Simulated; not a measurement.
# Charge state 0 of V_Sr-V_O in SrO (Fm-3m)

Aim: the structure, spin and electronic states of V_Sr-V_O in SrO (Fm-3m) with charge 0. The model is a cell of 54 host atoms with 1 Sr and 1 O taken out.

Method: plane-wave PAW DFT, r2SCAN; relaxation and single points of a defect supercell.

## Step 1: The starting structure

The cell holds 52 atoms: 26 Sr and 26 O. Its edges and angles: a = 10.947 Å, b = 10.947 Å, c = 10.947 Å, α = 60.0°, β = 60.0°, γ = 60.0°. It derives from SrO (space group Fm-3m). Nearest the centre at fractional (0.417, 0.583, 0.583): O29 at 2.88 Å, O33 at 2.88 Å, Sr11 at 2.88 Å, Sr15 at 2.88 Å, O50 at 2.88 Å, O46 at 2.88 Å, Sr32 at 2.88 Å, Sr28 at 2.88 Å.

Coordinates:

```xyz
52
Lattice="0.0000 7.7404 7.7404 7.7404 0.0000 7.7404 7.7404 7.7404 0.0000" Properties=species:S:1:pos:R:3 pbc="T T T"
Sr    2.5801    2.5801    2.5801
O     0.0000    0.0000    0.0000
Sr    5.1603    5.1603    2.5801
O     2.5801    2.5801    0.0000
Sr    7.7404    7.7404    2.5801
O     5.1603    5.1603    0.0000
Sr    5.1603    2.5801    5.1603
O     2.5801    0.0000    2.5801
Sr    7.7404    5.1603    5.1603
O     5.1603    2.5801    2.5801
Sr   10.3205    7.7404    5.1603
O     7.7404    5.1603    2.5801
Sr    7.7404    2.5801    7.7404
O     5.1603    0.0000    5.1603
Sr   10.3205    5.1603    7.7404
O     7.7404    2.5801    5.1603
Sr   12.9007    7.7404    7.7404
O    10.3205    5.1603    5.1603
Sr    2.5801    5.1603    5.1603
O     0.0000    2.5801    2.5801
Sr    5.1603    7.7404    5.1603
O     2.5801    5.1603    2.5801
Sr    7.7404   10.3205    5.1603
O     5.1603    7.7404    2.5801
Sr    5.1603    5.1603    7.7404
O     2.5801    2.5801    5.1603
O     5.1603    5.1603    5.1603
Sr   10.3205   10.3205    7.7404
O     7.7404    7.7404    5.1603
Sr    7.7404    5.1603   10.3205
O     5.1603    2.5801    7.7404
Sr   10.3205    7.7404   10.3205
O     7.7404    5.1603    7.7404
Sr   12.9007   10.3205   10.3205
Sr    2.5801    7.7404    7.7404
O     0.0000    5.1603    5.1603
Sr    5.1603   10.3205    7.7404
O     2.5801    7.7404    5.1603
Sr    7.7404   12.9007    7.7404
O     5.1603   10.3205    5.1603
Sr    5.1603    7.7404   10.3205
O     2.5801    5.1603    7.7404
Sr    7.7404   10.3205   10.3205
O     5.1603    7.7404    7.7404
Sr   10.3205   12.9007   10.3205
O     7.7404   10.3205    7.7404
Sr    7.7404    7.7404   12.9007
O     5.1603    5.1603   10.3205
Sr   10.3205   10.3205   12.9007
O     7.7404    7.7404   10.3205
Sr   12.9007   12.9007   12.9007
O    10.3205   10.3205   10.3205
```

Screening for the image-charge correction: ε∞ = 3.86, ε0 = 21.43, computed on the host (DFPT, PBEsol, on the r2SCAN cell), and a cell off the functional's own equilibrium shifts the ionic part.

The cell's shortest repeat is 10.9 Å.

Spin is on, and the cell's moment is fixed at 2 μB.

## Step 2: Relaxation, r2SCAN

Each atom starts 0.05 Å or so off its site in a random direction: a symmetric start keeps its symmetry, and would miss off-centre moves and Jahn–Teller distortions. Forces are taken at one point at (¼, ¼, ¼). The moment is locked at 2 μB to get this spin state; other moments, where tried, are runs of their own.

File q0_M2.relax/input.yaml:

```yaml
crystal:
  lattice:
    - [0.0, 2.58013597, 2.58013597]
    - [2.58013597, 0.0, 2.58013597]
    - [2.58013597, 2.58013597, 0.0]
  atoms:
    - { symbol: Sr, position: [0.5, 0.5, 0.5] }
    - { symbol: O, position: [0.0, 0.0, 0.0] }
  supercell: [3, 3, 3]
  defects: [{ vacancy: 26 }, { vacancy: 35 }]
basis:
  ecutwfc: 500
  xc_grid: 2
hamiltonian:
  xc: r2scan
  pseudopotentials: { kind: paw, paw: { folder: soft_1 } }
kpoints:
  mp_grid: { grid: [1, 1, 1], shift: [0.25, 0.25, 0.25] }
magnetization:
  spin_polarized: true
  initial_magnetization: 2
  spin_locking: { lock_magnetization: hard }
scf:
  occupations: { method: fixed }
  max_iter: 80
output:
  forces: true
  charged_corrections:
    epsilon: 3.86
    static_epsilon: 21.43
    defect_position: [0.416667, 0.583333, 0.583333]
relax:
  f_tol: 0.02
  max_steps: 80
  random_displacement: { amplitude: 0.05, seed: 7597 }
checkpoint:
  write: "../q0_M2.relax.run"
  compress: false
  write_wavefunctions: true
  write_every: 100000
```

The run is started by

```console
> dft run input.yaml --threads 4 --pin off --max-ram 15073MiB --backend cpu --events-out ev --progress --plain --runs-dir out
```

Numbers of over 12 decimals in the logs are rounded to 6 here.

The program printed:

```text
[... repeated set-up lines and file paths are left out, and long positions are rounded to six places ...]
Warning: This run holds its total moment fixed (magnetization.spin_locking.lock_magnetization: hard) and mixes its density by anderson or broyden (scf.mixing.algorithm, typed or taken by auto). [...]
Engine: dft, aarch64-unknown-linux-gnu
Pseudopotentials: kind: paw
Pseudopotential: Sr, paw, valence charge 10, recommended cutoff 500 eV (meta_gga), soft_1/Sr.paw
Pseudopotential: O, paw, valence charge 6, recommended cutoff 500 eV (meta_gga), soft_1/O.paw
Functional definition: r2SCAN
  parameter k0 = 0.174
  parameter k1 = 0.065
  parameter a1 = 4.9479
  exchange = r2scan_x(k0 = k0, k1 = k1, a1 = a1)
  correlation = r2scan_c
Crystal: 52 atoms, lattice volume = 927.516 Å³
Basis set: ecut = 500 eV, 23505 PW (Γ), exchange–correlation on 160×160×160 points (8 copies of the dense FFT grid, shifted against one another)
Bands: 261, of which v1, the nominal top of the filled ones, is band 208 counted from 1 (207 counted from 0)
Symmetry: 1 space group operations
k-points: 1
Non-local potential: Sr, projectors of the file, l = 0: 3, l = 1: 2, l = 2: 2
Non-local potential: O, projectors of the file, l = 0: 2, l = 1: 2, l = 2: 1
PAW form: soft (Blöchl's): semilocal exchange-correlation on the pseudo side does not see the compensation charge
PAW frozen core: Sr, regenerated for the run's functional (the file was generated under x = pbe(κ = 0.804, μ = 0.219515), c = pbe(β = 0.066725))
PAW frozen core: O, regenerated for the run's functional (the file was generated under x = pbe(κ = 0.804, μ = 0.219515), c = pbe(β = 0.066725))
PAW one-centre angular grid: Sr, 302 points (default); XC on 160 Gauss nodes
PAW one-centre angular grid: O, 302 points (default); XC on 160 Gauss nodes
Initial density: superposition of atomic densities (chi_scale 0.1, normalization cell, long waves kept (reshape's long-wave potential 0.26 eV rms))
Starting moments: Σ|m| = 2 μB on 52 of 52 sites
Initial wavefunctions: pseudopotential atomic-orbital guess
Functional: x = r2scan, c = r2scan; τ floored in thin density (d = 2e-4 eV/Å³)
SCF iter   1: F=—  HF=-107298.969433 eV  |F-HF|=—  |Δ(HF+E_count)|=         —  Δρ=4.20e-2 (↑3.77e-2 ↓4.20e-2)  dr2=5.22e1  dr2_τ=5.30e-1  dr2_m=5.34e-1  M=2.000 μB ∫|m|=2.146 μB  β_m=1.20  ethr=3.10e-3  ⟨swp⟩=14.5  Hψ=3340  notcnv=0  defer=100
preconditioner: auto → Resta (q_TF=auto, 2.387 Å⁻¹)  ε∞=3.1  [insulator: Δε(μ)=0.083 eV  Ē_g=15.890 eV  n_scr=180 (ndim 8)  ℏωp=23.3 eV  f_vac=0.003  ε∞_Penn≈3.1]
spin=Collinear: Resta preconditioning applied to the charge; magnetization (m = ρ↑ − ρ↓) channel mixes plain (no charge-response kernel on spin).
SCF iter   2: F=—  HF=-107294.966490 eV  |F-HF|=—  |Δ(HF+E_count)|=    4.00e0  Δρ=2.15e-2 (↑1.60e-2 ↓2.15e-2)  dr2=1.21e1  dr2_τ=2.83e-1  dr2_m=5.78e-1  M=2.000 μB ∫|m|=2.435 μB  β_m=1.20  ethr=3.10e-3  ⟨swp⟩=4.5  Hψ=943  notcnv=0  defer=99  κ⁻¹=1.0e0(r=1)
SCF iter   3: F=—  HF=-107295.385003 eV  |F-HF|=—  |Δ(HF+E_count)|=   4.19e-1  Δρ=1.12e-2 (↑1.12e-2 ↓1.11e-2)  dr2=5.78e0  dr2_τ=5.67e-2  dr2_m=3.99e-3  M=2.000 μB ∫|m|=2.333 μB  β_m=1.20  ethr=2.91e-3  ⟨swp⟩=2.0  Hψ=882  notcnv=0  defer=101  κ⁻¹=7.5e-2(r=2)
SCF iter   4: F=—  HF=-107296.459121 eV  |F-HF|=—  |Δ(HF+E_count)|=    1.07e0  Δρ=2.03e-2 (↑6.68e-3 ↓2.03e-2)  dr2=7.44e0  dr2_τ=1.03e-1  dr2_m=7.34e-1  M=2.000 μB ∫|m|=2.343 μB  β_m=1.20  ethr=1.39e-3  ⟨swp⟩=3.0  Hψ=446  notcnv=0  defer=102  κ⁻¹=1.8e-2(r=3)
SCF iter   5: F=—  HF=-107296.293768 eV  |F-HF|=—  |Δ(HF+E_count)|=   1.65e-1  Δρ=1.43e-2 (↑6.23e-3 ↓1.43e-2)  dr2=4.57e0  dr2_τ=4.90e-2  dr2_m=3.10e-1  M=2.000 μB ∫|m|=2.285 μB  β_m=1.20  ethr=1.39e-3  ⟨swp⟩=2.0  Hψ=570  notcnv=0  defer=102  κ⁻¹=2.3e-3(r=4)
SCF iter   6: F=—  HF=-107296.779879 eV  |F-HF|=—  |Δ(HF+E_count)|=   4.86e-1  Δρ=1.63e-2 (↑3.06e-3 ↓1.63e-2)  dr2=3.23e0  dr2_τ=6.20e-2  dr2_m=5.97e-1  M=2.000 μB ∫|m|=2.340 μB  β_m=1.20  ethr=1.10e-3  ⟨swp⟩=4.0  Hψ=940  notcnv=0  defer=102  κ⁻¹=5.8e-4(r=5)
SCF iter   7: F=—  HF=-107296.819916 eV  |F-HF|=—  |Δ(HF+E_count)|=   4.00e-2  Δρ=1.07e-2 (↑1.74e-3 ↓1.07e-2)  dr2=1.64e0  dr2_τ=2.56e-2  dr2_m=2.32e-1  M=2.000 μB ∫|m|=2.281 μB  β_m=1.20  ethr=7.77e-4  ⟨swp⟩=3.0  Hψ=747  notcnv=0  defer=102  κ⁻¹=5.3e-4(r=6)
SCF iter   8: F=—  HF=-107296.747069 eV  |F-HF|=—  |Δ(HF+E_count)|=   7.28e-2  Δρ=7.24e-3 (↑1.29e-3 ↓7.24e-3)  dr2=8.19e-1  dr2_τ=1.12e-2  dr2_m=1.04e-1  M=2.000 μB ∫|m|=2.252 μB  β_m=1.20  ethr=3.95e-4  ⟨swp⟩=4.0  Hψ=594  notcnv=0  defer=102  κ⁻¹=4.0e-4(r=7)
SCF iter   9: F=—  HF=-107296.737108 eV  |F-HF|=—  |Δ(HF+E_count)|=   9.96e-3  Δρ=6.42e-3 (↑1.18e-3 ↓6.42e-3)  dr2=6.67e-1  dr2_τ=8.91e-3  dr2_m=7.97e-2  M=2.000 μB ∫|m|=2.247 μB  β_m=1.20  ethr=1.97e-4  ⟨swp⟩=1.5  Hψ=431  notcnv=0  defer=102  κ⁻¹=1.2e-4(r=8)
SCF iter  10: F=—  HF=-107296.696596 eV  |F-HF|=—  |Δ(HF+E_count)|=   4.05e-2  Δρ=4.10e-3 (↑6.98e-4 ↓4.10e-3)  dr2=2.50e-1  dr2_τ=3.95e-3  dr2_m=3.54e-2  M=2.000 μB ∫|m|=2.220 μB  β_m=1.20  ethr=1.60e-4  ⟨swp⟩=5.5  Hψ=609  notcnv=0  defer=102  κ⁻¹=2.0e-4(r=8)
SCF iter  11: F=—  HF=-107296.735006 eV  |F-HF|=—  |Δ(HF+E_count)|=   3.84e-2  Δρ=1.50e-2 (↑5.10e-4 ↓1.50e-2)  dr2=3.23e0  dr2_τ=4.46e-2  dr2_m=4.68e-1  M=2.000 μB ∫|m|=2.290 μB  β_m=1.20  ethr=6.01e-5  ⟨swp⟩=5.0  Hψ=524  notcnv=0  defer=102  κ⁻¹=1.5e-4(r=8)
SCF iter  12: F=—  HF=-107296.711205 eV  |F-HF|=—  |Δ(HF+E_count)|=   2.38e-2  Δρ=4.79e-3 (↑3.84e-4 ↓4.79e-3)  dr2=3.21e-1  dr2_τ=4.64e-3  dr2_m=5.10e-2  M=2.000 μB ∫|m|=2.237 μB  β_m=1.20  ethr=6.01e-5  ⟨swp⟩=3.0  Hψ=542  notcnv=0  defer=102  κ⁻¹=9.6e-5(r=8)
SCF iter  13: F=—  HF=-107296.702067 eV  |F-HF|=—  |Δ(HF+E_count)|=   9.14e-3  Δρ=2.97e-3 (↑2.56e-4 ↓2.97e-3)  dr2=1.15e-1  dr2_τ=1.70e-3  dr2_m=1.84e-2  M=2.000 μB ∫|m|=2.207 μB  β_m=1.20  ethr=6.01e-5  ⟨swp⟩=2.0  Hψ=453  notcnv=0  defer=102  κ⁻¹=7.1e-5(r=8)
SCF iter  14: F=—  HF=-107296.702015 eV  |F-HF|=—  |Δ(HF+E_count)|=   5.23e-5  Δρ=3.09e-3 (↑2.36e-4 ↓3.09e-3)  dr2=1.24e-1  dr2_τ=1.81e-3  dr2_m=1.97e-2  M=2.000 μB ∫|m|=2.206 μB  β_m=1.20  ethr=2.75e-5  ⟨swp⟩=1.5  Hψ=496  notcnv=0  defer=102  κ⁻¹=3.0e-6(r=8)
SCF iter  15: F=—  HF=-107296.705607 eV  |F-HF|=—  |Δ(HF+E_count)|=   3.59e-3  Δρ=3.70e-3 (↑1.99e-4 ↓3.70e-3)  dr2=2.03e-1  dr2_τ=2.86e-3  dr2_m=2.92e-2  M=2.000 μB ∫|m|=2.225 μB  β_m=1.20  ethr=2.75e-5  ⟨swp⟩=2.0  Hψ=434  notcnv=0  defer=101  κ⁻¹=3.5e-6(r=8)
[...]
SCF iter   6: F=—  HF=-107298.235577 eV  |F-HF|=—  |Δ(HF+E_count)|=   1.65e-6  Δρ=2.54e-5 (↑1.54e-5 ↓2.54e-5)  dr2=1.12e-5  dr2_τ=2.45e-7  dr2_m=1.15e-6  M=2.000 μB ∫|m|=2.202 μB  β_m=1.20  ethr=3.91e-8  ⟨swp⟩=2.0  Hψ=652  notcnv=0  defer=93  κ⁻¹=6.6e-4(r=5)
SCF iter   7: F=—  HF=-107298.237285 eV  |F-HF|=—  |Δ(HF+E_count)|=   1.71e-3  Δρ=1.78e-5 (↑9.15e-6 ↓1.78e-5)  dr2=5.54e-6  dr2_τ=9.11e-8  dr2_m=4.43e-7  M=2.000 μB ∫|m|=2.202 μB  β_m=1.20  ethr=2.68e-9  ⟨swp⟩=2.5  Hψ=760  notcnv=0  defer=93  κ⁻¹=1.6e-4(r=6)
SCF iter   8: F=—  HF=-107298.237285 eV  |F-HF|=—  |Δ(HF+E_count)|=   1.66e-7  Δρ=1.83e-5 (↑7.16e-6 ↓1.83e-5)  dr2=5.58e-6  dr2_τ=9.57e-8  dr2_m=6.00e-7  M=2.000 μB ∫|m|=2.202 μB  β_m=1.20  ethr=1.33e-9  ⟨swp⟩=2.0  Hψ=648  notcnv=0  defer=93  κ⁻¹=1.0e-4(r=7)
SCF iter   9: F=—  HF=-107298.237285 eV  |F-HF|=—  |Δ(HF+E_count)|=   9.14e-8  Δρ=1.05e-5 (↑3.15e-6 ↓1.05e-5)  dr2=1.63e-6  dr2_τ=3.07e-8  dr2_m=2.06e-7  M=2.000 μB ∫|m|=2.202 μB  β_m=1.20  ethr=1.33e-9  ⟨swp⟩=1.5  Hψ=507  notcnv=0  defer=93  κ⁻¹=4.1e-5(r=8)
SCF iter  10: F=—  HF=-107298.237285 eV  |F-HF|=—  |Δ(HF+E_count)|=   1.83e-9  Δρ=1.90e-6 (↑1.59e-6 ↓1.90e-6)  dr2=8.22e-8  dr2_τ=1.47e-9  dr2_m=2.95e-9  M=2.000 μB ∫|m|=2.202 μB  β_m=1.20  ethr=2.40e-11  ⟨swp⟩=3.0  Hψ=2015  notcnv=0  κ⁻¹=7.3e-5(r=8)
SCF iter  11: F=—  HF=-107298.237285 eV  |F-HF|=—  |Δ(HF+E_count)|=   8.32e-9  Δρ=1.62e-6 (↑1.18e-6 ↓1.62e-6)  dr2=5.29e-8  dr2_τ=8.45e-10  dr2_m=2.62e-9  M=2.000 μB ∫|m|=2.202 μB  β_m=1.20  ethr=1.97e-11  ⟨swp⟩=3.5  Hψ=1253  notcnv=0  κ⁻¹=2.8e-5(r=8)
SCF iter  12: F=—  HF=-107298.237285 eV  |F-HF|=—  |Δ(HF+E_count)|=   6.98e-9  Δρ=1.37e-6 (↑6.31e-7 ↓1.37e-6)  dr2=3.15e-8  dr2_τ=5.00e-10  dr2_m=3.10e-9  M=2.000 μB ∫|m|=2.202 μB  β_m=1.20  ethr=1.27e-11  ⟨swp⟩=3.5  Hψ=1278  notcnv=0  κ⁻¹=6.1e-6(r=8)
SCF iter  13: F=—  HF=-107298.237285 eV  |F-HF|=—  |Δ(HF+E_count)|=   1.09e-9  Δρ=9.33e-7 (↑3.54e-7 ↓9.33e-7)  dr2=1.25e-8  dr2_τ=2.85e-10  dr2_m=1.79e-9  M=2.000 μB ∫|m|=2.202 μB  β_m=1.20  ethr=7.58e-12  ⟨swp⟩=3.0  Hψ=1101  notcnv=0  κ⁻¹=1.1e-5(r=8)
SCF iter  14: F=-107298.237285 eV  HF=-107298.237285 eV  |F-HF|=4.66e-10  |Δ(HF+E_count)|=  6.55e-10  Δρ=2.96e-7 (↑1.66e-7 ↓2.96e-7)  dr2=1.83e-9  dr2_τ=3.10e-11  dr2_m=1.30e-10  M=2.000 μB ∫|m|=2.202 μB  ethr=3.00e-12  ⟨swp⟩=2.5  Hψ=1003  notcnv=0
SCF 5 converged in 14 iterations: F = -107298.237285 eV  dr2 = 1.83e-9
relax step   5: F+E_penalty+E_count = -107298.23728531 eV  Δ(F+E_penalty+E_count) = -5.674e-4 eV  max|allowed force component| = 1.703e-2 eV/Å  Δτ_max = 0.0089 Å  (14 SCF iters, accepted)
NSCF: frozen V_eff on 1 k-points
the band table was solved once a step of the walk had ended and its energy, with any forces and stress, was formed, with the checks that follow a solve (2783 applications of the Hamiltonian). They found nothing against the state; [...]
iter 1 solved again at ethr=1.00e-12 eV; its pass at ethr=3.10e-3 eV (dr2=1.99e-9 eV) is discarded
SCF iter   1: F=—  HF=-107298.237285 eV  |F-HF|=—  |Δ(HF+E_count)|=         —  Δρ=2.94e-7 (↑1.64e-7 ↓2.94e-7)  dr2=1.82e-9  dr2_τ=3.00e-11  dr2_m=1.29e-10  M=2.000 μB ∫|m|=2.202 μB  β_m=1.20  ethr=1.00e-12  ⟨swp⟩=2.0  Hψ=1872  notcnv=0
SCF iter   2: F=-107298.237285 eV  HF=-107298.237285 eV  |F-HF|=2.18e-10  |Δ(HF+E_count)|=  1.46e-11  Δρ=1.47e-7 (↑1.25e-7 ↓1.47e-7)  dr2=6.00e-10  dr2_τ=1.38e-11  dr2_m=3.65e-11  M=2.000 μB ∫|m|=2.202 μB  ethr=1.00e-12  ⟨swp⟩=2.0  Hψ=889  notcnv=0
SCF 6 converged in 2 iterations: F = -107298.237285 eV  dr2 = 6.00e-10
NSCF: frozen V_eff on 1 k-points
the band table was solved once a step of the walk had ended and its energy, with any forces and stress, was formed, with the checks that follow a solve (1874 applications of the Hamiltonian). They found nothing against the state; [...]
SCF converged after 2 iterations
Stability not checked: this state was not tested for a lower state beside it, because the mixer in use, unlike msr1, does not test its closes by its own steps (another_mixer; see scf.mixing.algorithm and scf.lower_state_search)
Magnetization: 2.0000 μB (209.0000 up, 207.0000 down)
Absolute magnetization: 2.1989 μB (∫|ρ↑−ρ↓|, with the PAW one-centre terms)
Spin contamination: 0.0073 ħ² per cell (⟨S²⟩ above its minimum at these occupations)
Per-site moments (μB) at R_I (Å): [(0.000100468, 1.062568), (0.141308, 1.023149), (-0.000299676, 1.064408), [... 49 left out ...]
Free energy (F): -107298.237285 eV
Harris-Foulkes:  -107298.237285 eV  (|F-HF|=2.18e-10)
Internal energy: -107298.237285 eV  (E = F + TS)
E sigma→0 (E₀):  -107298.237285 eV
Fermi energy:    8.157671 (↑ 9.191884, ↓ 7.031685) eV
--- Per-component energies (eV) ---
  E_band       = -2055.256402
  E_kinetic    = 10541.705823
  E_local      = -24918.509425  (includes V_loc(G=0)·N_el)
  E_nonlocal   = 7391.805980
  E_hartree    = 6986.756543
  E_xc         = -6186.364102
  E_vxc        = -7167.001440  (∫ρ·V_xc dr)
  E_paw        = -74783.328260  (= ΣΔE_a)
  E_vpaw       = -2288.715396  (= ΣTr[D̂ρ^β])
  E_aug_tail   = 0.007018  (compensation charges beyond the density's cutoff)
  E_vtau       = 411.937897  (kinetic-family band-sum trace: ∫τ·v_τ [+ j·A + Jᵃ·Aᵃ] dr)
  E_ewald      = -26325.683451
  E_core_change = -4.627410  (= ΣΔE_core)
  E_smearing   = -0.000000  (= −TS)
  E_closure    = 0.000000  (closes the sum)
  Σ components = -107298.237285   (vs F -107298.237285, Δ=0.00e0)
--- Forces (eV/Å), atoms counted from 1 ---
  atom   1  Sr    -0.00012187    -0.00025590    -0.00129022
  atom   2  O     -0.00323141    -0.00146755    -0.00053547
  [... 6 atoms left out ...]
  atom   9  Sr    -0.00603938    -0.00307014     0.00204964
  [... 1 atom left out ...]
  atom  11  Sr     0.00249367    -0.00147633    -0.00491279
  [... 3 atoms left out ...]
  atom  15  Sr     0.00338034    -0.00442138     0.00050274
  [... 2 atoms left out ...]
  atom  18  O      0.00064370     0.00231532     0.00089125
  [... 9 atoms left out ...]
  atom  28  Sr     0.00091049     0.00663636     0.00060368
  atom  29  O     -0.00041300    -0.00026315     0.00158142
  [... 2 atoms left out ...]
  atom  32  Sr     0.00413118     0.00056962     0.00601736
  atom  33  O     -0.00060739     0.00182648    -0.00031183
  [... 12 atoms left out ...]
  atom  46  O     -0.00134374     0.00066284     0.00113446
  [... 3 atoms left out ...]
  atom  50  O     -0.00136625     0.00002576     0.00087371
  [... 2 atoms left out ...]
  max |Σ_I F_I| component: 1.06e-2 eV/Å
--- Band table (eV) ---
  k-point 0 ↑: bands = ["-26.4642", "-26.4323", "-26.4296", "-26.4269", [... 253 left out ...] "15.0166", "15.0827", "15.1182", "15.1662"]
  k-point 0 ↓: bands = ["-26.4371", "-26.4080", "-26.4050", "-26.3964", [... 253 left out ...] "15.0286", "15.0932", "15.1333", "15.1794"]
--- Relaxed structure (5 steps of the walk, 5 accepted, 0 SCFs on fresh bases) ---
  F+E_penalty+E_count = -107298.23728531 eV   max|allowed force component| = 1.703e-2 eV/Å
  atoms:
    - { symbol: Sr, position: [0.166266, 0.167087, 0.166822] }
    - { symbol: O, position: [0.002840, -0.002571, -0.002804] }
    [... 6 atoms left out ...]
    - { symbol: Sr, position: [0.171484, 0.500543, 0.500400] }
    [... 1 atom left out ...]
    - { symbol: Sr, position: [0.161990, 0.492176, 0.838070] }
    [... 3 atoms left out ...]
    - { symbol: Sr, position: [0.161983, 0.838296, 0.491910] }
    [... 2 atoms left out ...]
    - { symbol: O, position: [0.001879, 0.666889, 0.666604] }
    [... 9 atoms left out ...]
    - { symbol: Sr, position: [0.508203, 0.492349, 0.838226] }
    - { symbol: O, position: [0.317766, 0.320295, 0.682419] }
    [... 2 atoms left out ...]
    - { symbol: Sr, position: [0.508229, 0.838443, 0.492022] }
    - { symbol: O, position: [0.317805, 0.682683, 0.320019] }
    [... 12 atoms left out ...]
    - { symbol: O, position: [0.679994, 0.320318, 0.682433] }
    [... 3 atoms left out ...]
    - { symbol: O, position: [0.680036, 0.682702, 0.320037] }
    [... 2 atoms left out ...]
```

The job ended after 5.4 min (4 threads of Arm Neoverse V2, shared host; peak memory 3.7 GiB; 21 min of CPU time).

The steps of the relaxation:

| step | energy less that of the first step (eV) | largest force component (eV/Å) |
| --- | --- | --- |
| 1 | 0.0000 | 1.5595 |
| 2 | -1.2719 | 0.5229 |
| 3 | -1.5253 | 0.0920 |
| 4 | -1.5321 | 0.0306 |
| 5 | -1.5327 | 0.0170 |

The atoms that moved most (Å, from the sites as typed, ahead of the random displacement, the mean shift of all atoms taken out):

```csv
atom,dx,dy,dz,length
O29,0.020,0.000,-0.225,0.226
O33,0.020,-0.224,0.001,0.225
O50,0.021,-0.001,0.224,0.225
O46,0.021,0.224,-0.001,0.225
O44,-0.211,0.000,0.000,0.211
Sr15,-0.025,-0.100,-0.001,0.103
Sr11,-0.025,-0.001,-0.100,0.103
Sr28,-0.022,0.100,0.001,0.103
```

The largest force component ends at 0.0170 eV/Å, within the tolerance of 0.02 eV/Å. The energy fell by 1.53 eV, counted from the randomly displaced start.

Neighbours of the ideal centre at the end:

```
atom  distance (Å)
Sr11         2.961
Sr15         2.963
Sr28         2.966
Sr32         2.968
 O29         3.076
 O33         3.077
 O46         3.079
 O50         3.081
```

(Continued in part 2 of 2.)

[Logs are printed without paths, hosts, clocks, repeated set-up lines and the standing remarks that a program may print on its own settings, such as how far it seeks lower states.]

[Hosts, paths, dates, database ids (printed as entryN), source tags and the programs' standing remarks are cut or masked in the printed files.]

[A defect's name tells the site on which it was built; relaxed atoms can leave that site.]

[For some hosts the program warned that the k-mesh of the response run may be too coarse for force constants and the static dielectric constant; such warnings are not shown here.]
